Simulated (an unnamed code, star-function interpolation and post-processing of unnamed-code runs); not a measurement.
# Lorenz number and thermopower of p-type rutile TiO₂ at 10²⁰ holes per cm³ and 300 K

To separate the heat carried by holes from the heat carried by the lattice, one multiplies the measured electrical conductivity by $LT$ and subtracts. The result is only as good as the Lorenz number $L$. The metallic value is often used for doped oxides, but is it right for rutile TiO₂ with $10^{20}$ holes per cm³, and what thermopower goes with the answer?

The case is hypothetical: rutile is ordinarily n-type, and such a hole density is hard to reach. The masses below are computed. The starting structure came from the Crystallography Open Database; the cell is the measured one, with the free atomic positions relaxed.

| quantity | symbol | value | unit | origin |
| --- | --- | --- | --- | --- |
| temperature | $T$ | 300 | K | chosen condition |
| hole density | $p$ | 1.00×10²⁰ | cm⁻³ | chosen condition |
| longitudinal mass of the valence valley at the Γ point | $m_l$ | 4.41 | m₀ | computed [1] |
| transverse mass (twofold) of the valence valley at the Γ point | $m_t$ | 2.55 | m₀ | computed [1] |
| number of equivalent valleys in the zone | $g$ | 1 | – | computed [1] |
| fundamental gap, direct, from the Γ point to the Γ point (context) | $E_g$ | 1.80 | eV | computed [1] |
| measured gap of the crystal, as context (experimental band gap, quoted) | $E_g^{exp}$ | 3.03 | eV | measured [2] |

[1] Computed: unnamed code, DFT LDA, scalar-relativistic, plane waves, PAW.

[2] Measured: "Polaron-induced phonon localization and stiffening in rutile TiO$_2$" (2016, arXiv:1612.05679); literature value quoted in passing in the theory discussion; measurement method and temperature not stated.

Constants: $k_B$ = 8.6173×10⁻⁵ eV/K; $h$ = 6.6261×10⁻³⁴ J s; $k_B$ = 1.3806×10⁻²³ J/K; $m_0$ = 9.1094×10⁻³¹ kg; $e$ = 1.6022×10⁻¹⁹ C.

## Student's solution (contains an error)

I count hole energies downwards from the valence edge, in units of $k_BT$, and call them $x$. The density-of-states mass is

$$m_d=(m_l m_t^2)^{1/3}=(4.41\times2.55^2)^{1/3}\,m_0=3.06\,m_0 .$$

For a free-electron mass the effective density of states is, with $10^{-6}$ converting m⁻³ to cm⁻³,

$$N_0=2\left(\frac{2\pi m_0k_BT}{h^2}\right)^{3/2}=2\left(\frac{2.371\times10^{-50}}{(6.6261\times10^{-34})^2}\right)^{3/2}\times10^{-6}=2.509\times10^{19}\ \text{cm}^{-3}.$$

With one valley,

$$N_v=g\left(\frac{m_d}{m_0}\right)^{3/2}N_0=1\times3.06^{3/2}\times2.509\times10^{19}=1.34\times10^{20}\ \text{cm}^{-3},$$

$$u=\frac{p}{N_v}=\frac{1.00\times10^{20}}{1.34\times10^{20}}=0.7463 .$$

The Joyce–Dixon series gives the reduced Fermi level:

$$\eta=\ln u+\frac{u}{\sqrt8}-\left(\frac{\sqrt3}{9}-\frac{3}{16}\right)u^2=-0.2926+0.2639-0.002757=-0.03153 .$$

Numerical quadrature at this $\eta$ gives the normalised Fermi–Dirac integrals:

Fermi-Dirac integrals at this η (normalised Fermi-Dirac integrals F_j(η) = [1/Γ(j+1)] ∫₀^∞ x^j dx/(1 + e^{x−η}) by numerical quadrature):

| j | F_j(η) |
| --- | --- |
| 1/2 | 0.74626 |
| 3/2 | 0.84337 |
| 5/2 | 0.90059 |

The mean transported energy and its mean square are

$$\langle x\rangle=\frac52\,\frac{F_{3/2}}{F_{1/2}}=2.5\times\frac{0.84337}{0.74626}=2.8253,$$

$$\langle x^2\rangle=\frac{7/2}{3/2}\,\frac{F_{5/2}}{F_{1/2}}=\frac73\times\frac{0.90059}{0.74626}=2.8159 .$$

With $(k_B/e)^2=(1.3806\times10^{-23}/1.6022\times10^{-19})^2=0.7425\times10^{-8}$ V²/K²,

$$L=\left(\frac{k_B}{e}\right)^2\left(\langle x^2\rangle-\langle x\rangle^2\right)\approx-3.8\times10^{-8}\ \text{V}^2/\text{K}^2 .$$

## A variance cannot be negative

The tutor writes: everything up to $\langle x\rangle$ is right, and $\langle x^2\rangle$ is wrong. The bracket in the last line is a variance under a positive weight, so its sign alone condemns the result.

The limit of few carriers also exposes the mistake. There all $F_j$ tend to $e^\eta$ and their ratios to 1, so the student's factors give $7/3-25/4$, which is negative. The correct factor, derived next, gives $35/4-25/4=5/2$.

## The spread of energy carried by the holes

The Boltzmann equation in the relaxation-time approximation leads to the integrals

$$K_r=\int\sigma(E)(E-\mu)^r\left(-\frac{\partial f}{\partial E}\right)dE,$$

with $\sigma=K_0$, $S=K_1/(qTK_0)$ and, at zero current, $\kappa_e=(K_2-K_1^2/K_0)/(q^2T)$. Dividing $\kappa_e$ by $\sigma T$ leaves $(k_B/e)^2$ times the variance of $x$ under the weight $\sigma(x)(-\partial f/\partial x)$.

Two approximations enter here. A parabolic band and a constant $\tau$ make $\sigma(x)\propto x^{3/2}$. Integration by parts then gives

$$\langle x^2\rangle=\frac{\tfrac72\int x^{5/2}f\,dx}{\tfrac32\int x^{1/2}f\,dx}=\frac73\,\frac{\Gamma(7/2)}{\Gamma(3/2)}\,\frac{F_{5/2}}{F_{1/2}}=\frac{35}{4}\,\frac{F_{5/2}}{F_{1/2}} .$$

The student omitted the ratio of gamma functions, $15/4$, which the normalised integrals require. At strong degeneracy $\sigma(x)$ hardly varies across the thermal window, and the variance becomes that of $-\partial f/\partial x$ alone, $\pi^2/3$.

The tabulated integrals can be checked by hand. For $\eta<0$, expanding $f$ in powers of $e^{\eta-x}$ and integrating term by term gives $F_j=\sum_{k\ge1}(-1)^{k+1}e^{k\eta}/k^{j+1}$. Averaging successive partial sums speeds the convergence.

## The working redone

$$\langle x^2\rangle=8.75\times\frac{0.90059}{0.74626}=10.560$$

$$L=0.7425\times10^{-8}\times(10.560-2.8253^2)=1.91\times10^{-8}\ \text{V}^2/\text{K}^2$$

The Sommerfeld value for metals is

$$L_0=\frac{\pi^2}{3}\times0.7425\times10^{-8}=2.44\times10^{-8}\ \text{V}^2/\text{K}^2 .$$

The thermopower follows from the same mean energy, now measured from the Fermi level:

$$S=\frac{k_B}{e}(\langle x\rangle-\eta)=\frac{1.3806\times10^{-23}}{1.6022\times10^{-19}}\times(2.8253+0.03153)=246.2\ \mu\text{V/K}.$$

## Against the full bands

The reference is a fuller calculation, not a measurement. It solves the same transport equation at constant $\tau$ with the whole LDA band structure, interpolated from a $10\times10\times14$ mesh.

| quantity | by hand | reference | unit | hand value less reference |
| --- | --- | --- | --- | --- |
| Lorenz number, parabolic band | 1.91 | 1.90 (a) | 10⁻⁸ V²/K² | +0.010 (+0.5 %) |
| Sommerfeld value used at this density | 2.44 | 1.90 (a) | 10⁻⁸ V²/K² | +0.540 (+28 %) |
| thermopower | 246.2 | 213.2 (a) | μV/K | +33.0 (+15.5 %) |
| reduced Fermi level η | −0.03153 | 0.433 (a) | – | −0.465 |

(a) Full calculation: star-function interpolation and post-processing of unnamed-code runs, DFT LDA, scalar-relativistic, plane waves, PAW.

The Lorenz numbers agree to 0.5 %. This is a weak test of the band model, because the non-degenerate limit $5/2\,(k_B/e)^2$ is itself about $1.9\times10^{-8}$ V²/K². The Sommerfeld value is 28 % too high and would overstate the holes' share of the heat by as much.

The thermopower is 33.0 μV/K too high, and the Fermi level shows why. From the Joyce–Dixon series $d\eta/du\approx1/u+1/\sqrt8\approx1.7$, so $F_{1/2}$, which equals $u$, rises by about 0.59 per unit of $\eta$. Since $dF_{3/2}/d\eta=F_{1/2}$,

$$\frac{d\langle x\rangle}{d\eta}=\frac52\left(1-\frac{F_{3/2}}{F_{1/2}^2}\frac{dF_{1/2}}{d\eta}\right)\approx0.3 .$$

Hence $S$ falls by about 60 μV/K per unit of $\eta$. The difference of 0.465 in $\eta$ accounts for roughly 28 μV/K, most of the miss.

## What this says of holes in rutile

The valence edge, made mainly of oxygen 2p states, is heavy. Even $10^{20}$ holes per cm³ therefore leave the Fermi level close to the edge, and the holes carry heat almost as a non-degenerate gas does. Within the constant-$\tau$ model the answer is $L\approx1.9\times10^{-8}$ V²/K², with the full-band thermopower of 213.2 μV/K preferable to the parabolic one.

The miss in $S$ says more about the band. At the full-band $\eta$ the parabola would hold about 1.4 times the chosen hole density, so the full bands offer fewer states near the edge than the masses at Γ imply. A second band, or a band that flattens away from Γ, would add states and so has the wrong sign. The computed bands show the cause: the valence band steepens away from a blunt top, and a few $k_BT$ from the edge its levels already lie roughly a quarter deeper than the masses at Γ imply.

Both calculations rest on the same LDA bands, so their agreement does not test the functional. If the true $m_d$ were a fifth larger, $N_v\propto m_d^{3/2}$ would lower $\eta$ by about 0.3 and raise $S$ by about 20 μV/K, while $L$ would only move slightly towards its nearby limit.

The scattering law matters more for $L$. For $\sigma\propto x^s$ the non-degenerate weight is $x^se^{-x}$, whose mean and variance are both $s+1$. With $\tau\propto E^{-1/2}$, $s$ falls from $3/2$ to 1, which lowers $L$ by about a fifth and $S$ by about 40 μV/K.

Rutile is also strongly polar, with a soft polar lattice mode. Inelastic scattering by polar phonons need not relax charge and heat at the same rate, and heavy holes may become polarons. If they move by hopping, this band value of $L$ no longer applies.

Measured cost of this study's runs, whether or not they are used above (unnamed code, TiO2, 6 atoms, k-mesh 6×6×10, cutoff 420 eV), all on 4 threads of Arm Neoverse V1, shared host:

| run | level | dense mesh | wall time |
| --- | --- | --- | --- |
| relaxation of atoms | PBEsol | – | 6.5 s |
| SCF | LDA | – | 2.2 s |
| SCF, dense-mesh levels and bands, from a saved state | LDA | 10×10×14 | 5.4 s |
| SCF and states at listed k-points, from a saved state | LDA | – | 5.5 s |
